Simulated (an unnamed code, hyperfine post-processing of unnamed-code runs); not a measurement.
# Hyperfine shifts in Li2MnF5 from spin-polarised DFT

Aim: the shifts that the unpaired electrons of Mn give to the NMR lines of 7Li and 19F in Li2MnF5 at 330 K.

Method: DFT, PBEsol+U, plane-wave PAW, default files (PAW set soft_2), collinear spin, scalar-relativistic, in the unnamed code.

## 1. Starting point

The structure is monoclinic, space group C2/c (No. 15). The conventional cell has a = 10.016 Å, b = 4.948 Å, c = 7.408 Å, α = 90.00°, β = 112.19°, γ = 90.00°. Nearest to Mn lie 6 F at 1.86 to 2.14 Å. Nearest to F lie 1 Mn at 1.86 Å and 3 Li at 2.00 to 2.35 Å. F has 1 Mn at 1.87 Å and 2 Li at 1.89 to 1.94 Å nearest. F has 2 Li at 2.00 Å and 2 Mn at 2.14 Å nearest. Nearest to Li lie 6 F at 1.89 to 2.35 Å. Farther neighbours and most contacts between anions are not listed.

Structure file:

```cif
data_structure
_symmetry_space_group_name_H-M 'C2/c'
_symmetry_Int_Tables_number 15
_cell_length_a 10.0160
_cell_length_b 4.9480
_cell_length_c 7.4080
_cell_angle_alpha 90.000
_cell_angle_beta 112.190
_cell_angle_gamma 90.000
_cell_volume 339.94
loop_
_atom_site_label
_atom_site_type_symbol
_atom_site_symmetry_multiplicity
_atom_site_Wyckoff_symbol
_atom_site_fract_x
_atom_site_fract_y
_atom_site_fract_z
_atom_site_occupancy
Mn1 Mn 4 a 0.00000 0.00000 0.50000 1
F1 F 8 f 0.58674 0.18960 0.45488 1
F2 F 8 f 0.67865 0.65198 0.64770 1
F3 F 4 e 0.00000 0.78291 0.75000 1
Li1 Li 8 f 0.63698 0.99102 0.74710 1
```

The cell is an entry of the Crystallography Open Database; it need not be the form that is stable at ambient conditions. The atoms were relaxed beforehand at this level of theory at fixed cell, with all moments parallel.

## 2. Saturated spin state

With all Mn moments parallel, the spin density at each nucleus is that of the fully magnetised paramagnet. A Hubbard U holds the open shell closer to the ion than the plain functional does, which changes how much spin reaches the ligands.

input.yaml

```yaml
crystal:
  lattice:
    - [5.008, -2.474, 0.0]
    - [5.008, 2.474, 0.0]
    - [-2.7978474111, 0.0, 6.8593377132]
  atoms:
    - { symbol: Mn, position: [0.0, 0.0, 0.5], spin: 4.0 }
    - { symbol: Mn, position: [0.0, 0.0, 0.0], spin: 4.0 }
    - { symbol: F, position: [0.3971406107, 0.7763435187, 0.4548777422] }
    - { symbol: F, position: [0.2236564813, 0.6028593893, 0.0451222578] }
    - { symbol: F, position: [0.6028593893, 0.2236564813, 0.5451222578] }
    - { symbol: F, position: [0.7763435187, 0.3971406107, 0.9548777422] }
    - { symbol: F, position: [0.0266708873, 0.3306211684, 0.6477016116] }
    - { symbol: F, position: [0.6693788316, 0.9733291127, 0.8522983884] }
    - { symbol: F, position: [0.9733291127, 0.6693788316, 0.3522983884] }
    - { symbol: F, position: [0.3306211684, 0.0266708873, 0.1477016116] }
    - { symbol: F, position: [0.2170855722, 0.7829144278, 0.75] }
    - { symbol: F, position: [0.7829144278, 0.2170855722, 0.25] }
    - { symbol: Li, position: [0.6459686674, 0.6279987337, 0.7471021516] }
    - { symbol: Li, position: [0.3720012663, 0.3540313326, 0.7528978484] }
    - { symbol: Li, position: [0.3540313326, 0.3720012663, 0.2528978484] }
    - { symbol: Li, position: [0.6279987337, 0.6459686674, 0.2471021516] }
magnetization:
  spin_polarized: true
kpoints:
  mp_grid: { grid: [6, 6, 4] }
scf:
  lower_state_search: "off"
  occupations: { method: fermi_dirac, width: 0.02 }
hamiltonian:
  xc: pbesol
  hubbard: [{ species: Mn, l: d, u_eff: 3.9 }]
output:
  efg:
    contact_densities: true
    quadrupole_moments_barn: { Mn: 0.33, Li: -0.0401 }
  forces: false
  write_density: true
  write_potential: true
  elf: true
  volumetric_format: npy
```

Run with:

```bash
$ dft run input.yaml --threads 4 --pin off --max-ram 8192MiB --backend cpu --events-out ev --progress --plain --runs-dir out
```

Numbers of over 12 decimals in the logs are rounded to 6 here.

Log:

```text
[a pick of lines, long numbers rounded; other set-up, energy and force rows are left out]
Functional definition: PBEsol
Crystal: 16 atoms, lattice volume = 169.972 Å³
Basis set: ecut = 420 eV, 3339 PW (Γ)
Symmetry: 4 space group operations
Magnetic group: BNS 15.85 (UNI 92), of the structure as read, at distance tolerance 5.5e-5 Å
k-points: 47 of 144
Functional: x = pbesol(κ = 0.804, μ = 0.123457), c = pbesol(β = 0.046)
SCF iter   1: F=—  HF=-16616.021870 eV  |F-HF|=—  |Δ(HF+E_count)|=         —  Δρ=4.16e-1 (↑1.79e-1 ↓4.16e-1)  dr2=6.17e2  dr2_m=2.58e1  M=2.590 μB ∫|m|=2.626 μB  β_m=0.30  ethr=3.10e-3  ⟨swp⟩=5.7  Hψ=27090  notcnv=0  defer=241
preconditioner: auto → Kerker (q_TF=auto, 2.545 Å⁻¹)  [metal: Δε(μ)=0.001 eV  Ē_g=16.064 eV  σ=0.020 eV  W_gap=0.02  n_scr=48 (ndim 8)  ℏωp=26.7 eV  f_vac=0.014  D(μ)=23.91/eV (n_scr^D=366)]
SCF iter   2: F=—  HF=-16568.836575 eV  |F-HF|=—  |Δ(HF+E_count)|=    4.72e1  Δρ=8.27e-2 (↑8.24e-2 ↓8.27e-2)  dr2=2.22e1  dr2_m=9.09e-1  M=8.000 μB ∫|m|=8.359 μB  β_m=0.30  ethr=3.10e-3  ⟨swp⟩=4.4  Hψ=21696  notcnv=1  defer=845
preconditioner: auto → Resta (q_TF=auto, 2.545 Å⁻¹)  ε∞=3.3  [insulator: Δε(μ)=0.735 eV  Ē_g=17.665 eV  σ=0.020 eV  W_gap=1.00  n_scr=48 (ndim 8)  ℏωp=26.7 eV  f_vac=0.007  D(μ)=0.00/eV (n_scr^D=0)  ε∞_Penn≈3.3]
SCF iter   3: F=—  HF=-16565.165968 eV  |F-HF|=—  |Δ(HF+E_count)|=    3.67e0  Δρ=4.94e-2 (↑4.13e-2 ↓4.94e-2)  dr2=6.09e0  dr2_m=5.67e-1  M=8.000 μB ∫|m|=8.420 μB  β_m=0.30  ethr=3.10e-3  ⟨swp⟩=3.2  Hψ=14851  notcnv=0  defer=998
SCF iter   4: F=—  HF=-16564.786486 eV  |F-HF|=—  |Δ(HF+E_count)|=   3.79e-1  Δρ=2.58e-2 (↑2.08e-2 ↓2.58e-2)  dr2=1.06e0  dr2_m=3.94e-1  M=8.000 μB ∫|m|=8.478 μB  β_m=0.42  ethr=3.10e-3  ⟨swp⟩=3.0  Hψ=14689  notcnv=0  defer=1101
SCF iter   5: F=—  HF=-16565.644736 eV  |F-HF|=—  |Δ(HF+E_count)|=   8.58e-1  Δρ=1.31e-2 (↑9.66e-3 ↓1.31e-2)  dr2=3.13e-1  dr2_m=9.67e-2  M=8.000 μB ∫|m|=8.447 μB  β_m=0.59  ethr=9.49e-4  ⟨swp⟩=3.0  Hψ=14684  notcnv=0  defer=1101
SCF iter   6: F=—  HF=-16566.047942 eV  |F-HF|=—  |Δ(HF+E_count)|=   4.03e-1  Δρ=2.92e-3 (↑2.92e-3 ↓2.10e-3)  dr2=3.43e-2  dr2_m=1.83e-3  M=8.000 μB ∫|m|=8.393 μB  β_m=0.73  ethr=2.79e-4  ⟨swp⟩=3.0  Hψ=12813  notcnv=0  defer=1101
SCF iter   7: F=—  HF=-16566.050054 eV  |F-HF|=—  |Δ(HF+E_count)|=   2.11e-3  Δρ=1.78e-3 (↑1.78e-3 ↓1.52e-3)  dr2=1.15e-2  dr2_m=3.75e-4  M=8.000 μB ∫|m|=8.375 μB  β_m=0.65  ethr=3.06e-5  ⟨swp⟩=2.9  Hψ=11676  notcnv=0  defer=1101
SCF iter   8: F=—  HF=-16566.049191 eV  |F-HF|=—  |Δ(HF+E_count)|=   8.63e-4  Δρ=5.38e-4 (↑3.96e-4 ↓5.38e-4)  dr2=1.38e-3  dr2_m=1.01e-4  M=8.000 μB ∫|m|=8.371 μB  β_m=0.83  ethr=1.03e-5  ⟨swp⟩=2.1  Hψ=10968  notcnv=0  defer=1101
SCF iter   9: F=—  HF=-16566.050547 eV  |F-HF|=—  |Δ(HF+E_count)|=   1.36e-3  Δρ=3.51e-4 (↑3.49e-4 ↓3.51e-4)  dr2=4.20e-4  dr2_m=3.00e-5  M=8.000 μB ∫|m|=8.364 μB  β_m=0.75  ethr=1.23e-6  ⟨swp⟩=2.0  Hψ=10724  notcnv=0  defer=1101
SCF iter  10: F=—  HF=-16566.050626 eV  |F-HF|=—  |Δ(HF+E_count)|=   7.87e-5  Δρ=8.40e-5 (↑8.40e-5 ↓5.16e-5)  dr2=1.36e-5  dr2_m=1.93e-6  M=8.000 μB ∫|m|=8.362 μB  β_m=0.87  ethr=3.75e-7  ⟨swp⟩=2.0  Hψ=10497  notcnv=0  defer=1101
SCF iter  11: F=—  HF=-16566.050776 eV  |F-HF|=—  |Δ(HF+E_count)|=   1.50e-4  Δρ=3.36e-5 (↑3.36e-5 ↓1.95e-5)  dr2=2.40e-6  dr2_m=3.57e-7  M=8.000 μB ∫|m|=8.362 μB  β_m=0.94  ethr=1.21e-8  ⟨swp⟩=2.0  Hψ=10738  notcnv=0  defer=1101
SCF iter  12: F=—  HF=-16566.050778 eV  |F-HF|=—  |Δ(HF+E_count)|=   1.85e-6  Δρ=1.27e-5 (↑1.27e-5 ↓4.03e-6)  dr2=2.27e-7  dr2_m=5.78e-8  M=8.000 μB ∫|m|=8.362 μB  β_m=0.97  ethr=2.14e-9  ⟨swp⟩=2.0  Hψ=11026  notcnv=0  defer=1101
SCF iter  13: F=—  HF=-16566.050779 eV  |F-HF|=—  |Δ(HF+E_count)|=   2.25e-7  Δρ=1.16e-5 (↑1.16e-5 ↓9.16e-6)  dr2=5.06e-7  dr2_m=1.21e-8  M=8.000 μB ∫|m|=8.362 μB  β_m=0.97  ethr=8.93e-11  ⟨swp⟩=11.9  Hψ=35913  notcnv=0
SCF iter  14: F=-16566.050778 eV  HF=-16566.050778 eV  |F-HF|=1.21e-9  |Δ(HF+E_count)|=   1.13e-7  Δρ=1.21e-6 (↑1.21e-6 ↓8.78e-7)  dr2=4.02e-9  dr2_m=4.47e-10  M=8.000 μB ∫|m|=8.362 μB  ethr=8.93e-11  ⟨swp⟩=1.1  Hψ=19033  notcnv=0
SCF 1 converged in 14 iterations: F = -16566.050778 eV  dr2 = 4.02e-9
SCF converged after 14 iterations
Magnetization: 8.0000 μB (60.0000 up, 52.0000 down)
Absolute magnetization: 8.3832 μB (∫|ρ↑−ρ↓|, with the PAW one-centre terms)
Per-site moments (μB) at R_I (Å): [(3.270537, 0.765604), (3.270537, 0.765604), (0.00410318, 0.765604), (0.00410318, 0.765604), (0.00410318, 0.765604), (0.00410318, 0.765604), (0.00278466, 0.770114), (0.00278466, 0.770114), (0.00278466, 0.770114), (0.00278466, 0.770114), (0.084095, 0.824095), (0.084095, 0.824095), (0.000832632, 0.778817), (0.000832632, 0.778817), (0.000832632, 0.778817), (0.000832632, 0.778817)]
Free energy (F): -16566.050778 eV
Fermi energy:    4.130111 eV
--- PAW observables at the nuclei: V_zz in 10²¹ V/m², potentials from the cell's mean, atoms counted from 1 ---
  atom   1  Mn V_zz =    -5.316120   η = 0.1667   by run symmetry: allowed   C_q = -42.4193 MHz
            electrostatic potential = -3021.517989 V   contact ρ = 87587.951572 e/Å³   contact ρ_s (e/Å³): all electrons -3.042697, valence +5.485646
  atom   2  Mn V_zz =    -5.316120   η = 0.1667   by run symmetry: allowed   C_q = -42.4193 MHz
            electrostatic potential = -3021.517989 V   contact ρ = 87587.951572 e/Å³   contact ρ_s (e/Å³): all electrons -3.042697, valence +5.485646
  atom   3  F  V_zz =   +10.137730   η = 0.2581   by run symmetry: allowed
            electrostatic potential = -734.732483 V   contact ρ = 3109.295580 e/Å³   contact ρ_s (e/Å³): all electrons +0.075085, valence +0.088551
  atom   4  F  V_zz =   +10.137730   η = 0.2581   by run symmetry: allowed
            electrostatic potential = -734.732483 V   contact ρ = 3109.295580 e/Å³   contact ρ_s (e/Å³): all electrons +0.075085, valence +0.088551
  atom   5  F  V_zz =   +10.137730   η = 0.2581   by run symmetry: allowed
            electrostatic potential = -734.732483 V   contact ρ = 3109.295580 e/Å³   contact ρ_s (e/Å³): all electrons +0.075085, valence +0.088551
  atom   6  F  V_zz =   +10.137730   η = 0.2581   by run symmetry: allowed
            electrostatic potential = -734.732483 V   contact ρ = 3109.295580 e/Å³   contact ρ_s (e/Å³): all electrons +0.075085, valence +0.088551
  atom   7  F  V_zz =    +9.896214   η = 0.3199   by run symmetry: allowed
            electrostatic potential = -734.695393 V   contact ρ = 3108.864027 e/Å³   contact ρ_s (e/Å³): all electrons +0.064056, valence +0.074199
  atom   8  F  V_zz =    +9.896214   η = 0.3199   by run symmetry: allowed
            electrostatic potential = -734.695393 V   contact ρ = 3108.864027 e/Å³   contact ρ_s (e/Å³): all electrons +0.064056, valence +0.074199
  atom   9  F  V_zz =    +9.896214   η = 0.3199   by run symmetry: allowed
            electrostatic potential = -734.695393 V   contact ρ = 3108.864027 e/Å³   contact ρ_s (e/Å³): all electrons +0.064056, valence +0.074199
  atom  10  F  V_zz =    +9.896214   η = 0.3199   by run symmetry: allowed
            electrostatic potential = -734.695393 V   contact ρ = 3108.864027 e/Å³   contact ρ_s (e/Å³): all electrons +0.064056, valence +0.074199
  atom  11  F  V_zz =    -3.897573   η = 0.7796   by run symmetry: allowed
            electrostatic potential = -735.067539 V   contact ρ = 3108.980254 e/Å³   contact ρ_s (e/Å³): all electrons +0.954380, valence +1.167848
  atom  12  F  V_zz =    -3.897573   η = 0.7796   by run symmetry: allowed
            electrostatic potential = -735.067539 V   contact ρ = 3108.980254 e/Å³   contact ρ_s (e/Å³): all electrons +0.954380, valence +1.167848
  atom  13  Li V_zz =    -0.066718   η = 0.9499   by run symmetry: allowed   C_q = +0.0647 MHz
            electrostatic potential = -166.864320 V   contact ρ = 92.916740 e/Å³   contact ρ_s (e/Å³): all electrons +0.009131, valence +0.009073
  atom  14  Li V_zz =    -0.066718   η = 0.9499   by run symmetry: allowed   C_q = +0.0647 MHz
            electrostatic potential = -166.864320 V   contact ρ = 92.916740 e/Å³   contact ρ_s (e/Å³): all electrons +0.009131, valence +0.009073
  atom  15  Li V_zz =    -0.066718   η = 0.9499   by run symmetry: allowed   C_q = +0.0647 MHz
            electrostatic potential = -166.864320 V   contact ρ = 92.916740 e/Å³   contact ρ_s (e/Å³): all electrons +0.009131, valence +0.009073
  atom  16  Li V_zz =    -0.066718   η = 0.9499   by run symmetry: allowed   C_q = +0.0647 MHz
            electrostatic potential = -166.864320 V   contact ρ = 92.916740 e/Å³   contact ρ_s (e/Å³): all electrons +0.009131, valence +0.009073
--- Band table (eV; the first three rows and the last of 94) ---
  k-point 0 ↑: bands = ["-77.9919", "-77.9918", "-46.9704", "-46.9698", "-46.9416", "-46.9416", "-46.5195", "-46.5151", "-38.8893", "-38.8870", "-38.8704", "-38.8701", "-19.1177", "-18.8416", "-18.5332", "-18.4870", "-18.4752", "-18.4428", "-18.3980", "-18.2911", "-18.2417", "-18.2315", "-2.9972", "-2.9567", "-2.7871", "-2.5431", "-2.5060", "-2.4440", "-2.1036", "-2.0260", "-1.9091", "-1.5601", "-1.5379", "-1.3326",  [...]
  k-point 1 ↑: bands = ["-77.9919", "-77.9918", "-46.9703", "-46.9699", "-46.9416", "-46.9416", "-46.5189", "-46.5158", "-38.8889", "-38.8873", "-38.8704", "-38.8702", "-19.0851", "-18.8950", "-18.5135", "-18.4848", "-18.4780", "-18.4520", "-18.3775", "-18.3051", "-18.2371", "-18.2320", "-2.9656", "-2.9098", "-2.7522", "-2.4940", "-2.4876", "-2.4375", "-2.1288", "-2.0574", "-1.9357", "-1.8128", "-1.5997", "-1.5740",  [...]
  k-point 2 ↑: bands = ["-77.9918", "-77.9918", "-46.9701", "-46.9701", "-46.9416", "-46.9416", "-46.5173", "-46.5173", "-38.8881", "-38.8881", "-38.8703", "-38.8703", "-18.9990", "-18.9990", "-18.4884", "-18.4884", "-18.4722", "-18.4722", "-18.3378", "-18.3378", "-18.2331", "-18.2331", "-2.9068", "-2.9068", "-2.6095", "-2.6095", "-2.3767", "-2.3767", "-2.1254", "-2.1254", "-1.9938", "-1.9938", "-1.7416", "-1.7416",  [...]
  k-point 46 ↓: bands = ["-73.7412", "-73.7412", "-43.0820", "-43.0820", "-43.0055", "-43.0055", "-41.8590", "-41.8590", "-38.8802", "-38.8802", "-38.8736", "-38.8736", "-18.8743", "-18.8743", "-18.5133", "-18.5133", "-18.4041", "-18.4041", "-18.3368", "-18.3368", "-18.0249", "-18.0249", "-1.7997", "-1.7997", "-1.5973", "-1.5973", "-1.3179", "-1.3179", "-1.0289", "-1.0289", "-0.9695", "-0.9695", "-0.7039", "-0.7039", [...]
Occupation matrices written to <dir>
```

Run time: 28 s. Hardware: 4 threads of Arm Neoverse V2, shared host; peak memory 1.3 GiB.

The cell holds 8.00 μB on 2 Mn, so S = 2.00. The contact field is B = (2μ₀/3) μB ρ_s, 7.769 T for 1 e/Å³, and A_iso = γB/(2πS) sums over all ions. The valence part leaves out the polarisation of the shells that the files keep in the core (H has none; for Li and Na most or all inner electrons count as valence):

```csv
site,atom,atoms in cell,links to Mn,field (T),valence part (T),A_iso (MHz)
Li,13,4,"5 Mn through links of 92 to 98° (3), 106° (1), 127 to 130° (2) and 141° (1)",0.0709,0.0705,0.587
F(1),3,4,bonded to 1 Mn at 1.86 Å,0.583,0.688,11.7
F(2),7,4,bonded to 1 Mn at 1.87 Å,0.498,0.576,9.97
F(3),11,2,bonded to 2 Mn at 2.14 Å,7.41,9.07,149
```

Spin density in the ac plane of the conventional cell at fractional y = 0.000, with atoms of Mn and Li within 0.2 Å of it.

Ten even steps from '0' (0.0 e/Å³) to '9' (6.8 e/Å³), each cell a mean:
```
6200000000000000000000000016
1000000000000000000000000002
0000000000000000000000000000
0000000000000000000000000000
0000000000000000000000000000
0000000000000000000000000000
0000000000000000000000000000
0000000000000000000000000000
4200000000000000000000000002
9300000000000000000000000016
6200000000000000000000000016
1000000000000000000000000002
0000000000000000000000000000
0000000000000000000000000000
0000000000000000000000000000
0000000000000000000000000000
0000000000000000000000000000
0000000000000000000000000000
4200000000000000000000000002
9300000000000000000000000016
```
Columns run along a (10.0 Å), rows up along c (7.4 Å), edges of the conventional cell, whose origin can differ from the input's. Atoms in or near the plane, at fractional coordinates: Mn at (0.00, 0.50), Mn at (0.00, 0.00), Li at (0.64, 0.75), Li at (0.36, 0.75), Li at (0.36, 0.25), Li at (0.64, 0.25).

## 3. Spin flips

Above the ordering point the moments are not free: their couplings set the Weiss constant, which scales every shift. Reversing one ion measures these couplings, and shows at once how much of each shift that ion sends.

input.yaml, as its differences from that of step 2:

```diff
@@ -6,4 +6,4 @@
   atoms:
-    - { symbol: Mn, position: [0.0, 0.0, 0.5], spin: 4.0 }
-    - { symbol: Mn, position: [0.0, 0.0, 0.0], spin: 4.0 }
+    - { symbol: Mn, position: [0.0, 0.0, 0.5], spin: -3.3 }
+    - { symbol: Mn, position: [0.0, 0.0, 0.0], spin: 3.3 }
     - { symbol: F, position: [0.3971406107, 0.7763435187, 0.4548777422] }
@@ -37,5 +37 @@
   forces: false
-  write_density: true
-  write_potential: true
-  elf: true
-  volumetric_format: npy
```

Log:

```text
[a pick of lines, long numbers rounded; other set-up, energy and force rows are left out]
[...]
atom   1  Mn V_zz =    -5.336727   η = 0.1646   by run symmetry: allowed   C_q = -42.5837 MHz
[...]
atom   2  Mn V_zz =    -5.336844   η = 0.1645   by run symmetry: allowed   C_q = -42.5846 MHz
[...]
atom   3  F  V_zz =   +10.141708   η = 0.2572   by run symmetry: allowed
[...]
atom   4  F  V_zz =   +10.141651   η = 0.2572   by run symmetry: allowed
[...]
atom   5  F  V_zz =   +10.141708   η = 0.2572   by run symmetry: allowed
[...]
atom   6  F  V_zz =   +10.141651   η = 0.2572   by run symmetry: allowed
[...]
atom   7  F  V_zz =    +9.908003   η = 0.3194   by run symmetry: allowed
[...]
atom   8  F  V_zz =    +9.907950   η = 0.3194   by run symmetry: allowed
[...]
atom   9  F  V_zz =    +9.908003   η = 0.3194   by run symmetry: allowed
[...]
atom  10  F  V_zz =    +9.907950   η = 0.3194   by run symmetry: allowed
[...]
atom  11  F  V_zz =    -3.978630   η = 0.8784   by run symmetry: allowed
[...]
atom  12  F  V_zz =    -3.978630   η = 0.8784   by run symmetry: allowed
[...]
atom  13  Li V_zz =    -0.066382   η = 0.9552   by run symmetry: allowed   C_q = +0.0644 MHz
[...]
atom  14  Li V_zz =    -0.066383   η = 0.9551   by run symmetry: allowed   C_q = +0.0644 MHz
[...]
atom  15  Li V_zz =    -0.066382   η = 0.9552   by run symmetry: allowed   C_q = +0.0644 MHz
[...]
atom  16  Li V_zz =    -0.066383   η = 0.9551   by run symmetry: allowed   C_q = +0.0644 MHz
[...]
Occupation matrices written to <dir>
```

It took 43 s on 4 threads; peak memory 1.8 GiB.

The parallel state has -16566.0508 eV at zero smearing. Each flip reverses one ion with all its periodic images. It gives an energy and, by half the change of the contact field, the share of that set of ions in each shift at 330 K (ppm; atoms of one site can get unlike shares):

```csv
atom reversed,energy (eV),change (meV),Li,F(1),F(2),F(3)
Mn1,-16566.0679,-17.1,106 / 183,384 / 1990,145 / 1880,15100
```

In mean-field theory Θ = ΔE (S + 1) / (6 S k_B): Θ = -50 K. Couplings between an ion and its own images are missing, but in this cell they lie beyond the nearest magnetic neighbours. Θ = 0 is used for the shifts.

## 4. Cost against result

Spin transfer to the ligands hangs on how far the functional delocalises the open shell, so other levels show how much the fields depend on it.

Contact fields (T) with all moments parallel; times on 4 threads of Arm Neoverse V2, shared host.

```csv
level,moment (μB),time,Li,F(1),F(2),F(3)
PBEsol +U Mn 3.9 eV,8.00,28 s,0.0709,0.583,0.498,7.41
PBEsol,8.00,20 s,0.0976,0.787,0.683,8.78
PBEsol +U Mn 5 eV,8.00,21 s,0.0641,0.516,0.430,7.08
```

## 5. Scaling to the paramagnet

The shift is δ = B · g μB (S + 1) / (3 k_B (T − Θ)) with g = 2; at 330 K and Θ = 0 K one tesla gives 4071 ppm. The anisotropy is a sum over point dipoles on the Mn ions, scaled alike; on atoms bound to Mn, spin in their own p shell adds an anisotropy that this leaves out.

```csv
site,nucleus,δ_iso (ppm),with the calculated Θ,reduced anisotropy (ppm),asymmetry
Li,7Li,289,251,-624,0.96
F(1),19F,2370,2060,4500,0.12
F(2),19F,2030,1760,4700,0.10
F(3),19F,30200,26200,3560,0.70
```

The reduced anisotropy is δ_zz − δ_iso, with zz the principal value farthest from δ_iso. The Weiss constant adds its own doubt: exchange couplings from semilocal functionals with a U can miss even their sign, and a Θ lower by 100 K would lower every shift by 23 %.

7Li MAS at 11.7 T (193.6 MHz), 40 kHz, 330 K; contact and dipolar shift alone, no orbital or quadrupolar part; lines under 1.5 % of the strongest are left out. Lines of the NMR spectrum (strongest = 100):

```csv
position (ppm),label,intensity
-537.6,Li -4,3.4
-331.0,Li -3,17
-124.4,Li -2,44
82.2,Li -1,94
288.8,Li centre,89
495.4,Li +1,100
702.0,Li +2,43
908.6,Li +3,16
1115.2,Li +4,3.2
```

## 6. What came out

```json
{"spin of Mn": "2.00", "Weiss constant, mean field (rough, not used)": "-50 K", "7Li contact shift at 330 K, Θ = 0 K": "289 ppm", "19F contact shift at 330 K, Θ = 0 K": "2370, 2030, 30200 ppm"}
```

**Reading.** At 330 K the Mn moments shift 7Li on Li by 289 ppm, 19F on F(1) by 2370 ppm, 19F on F(2) by 2030 ppm and 19F on F(3) by 30200 ppm, scaled with a pure Curie law. No measured Weiss constant is at hand, and the one from single flips is too rough to scale with, so the shifts are given for a pure Curie law; each 30 K of Θ would move them by about 9 %. The calculated Θ of -50 K would multiply them by 0.87. Over the levels shown that keep the moment, the field at Li runs from 0.0641 T (PBEsol +U Mn 5 eV) to 0.0976 T (PBEsol). 2 further runs of this session (trial settings, or flips that did not finish) are not shown. All this holds only well above the ordering temperature and the strongest exchange, neither of which is computed. The orbital (chemical) shift and the pseudocontact shift from g anisotropy are not included. For anions bound to the magnetic ion the point-dipole anisotropy lacks the spin in their own p orbitals, and their lines are broad and relax fast. The dipole sum is for a spherical crystallite; bulk susceptibility, which broadens real lines, and quadrupolar couplings are left out.

[Logs are printed without paths, hosts, clocks, repeated set-up lines and the standing remarks that a program may print on its own settings, such as how far it seeks lower states.]

[Hosts, paths, dates, database ids (printed as entryN), source tags and the programs' standing remarks are cut or masked in the printed files.]
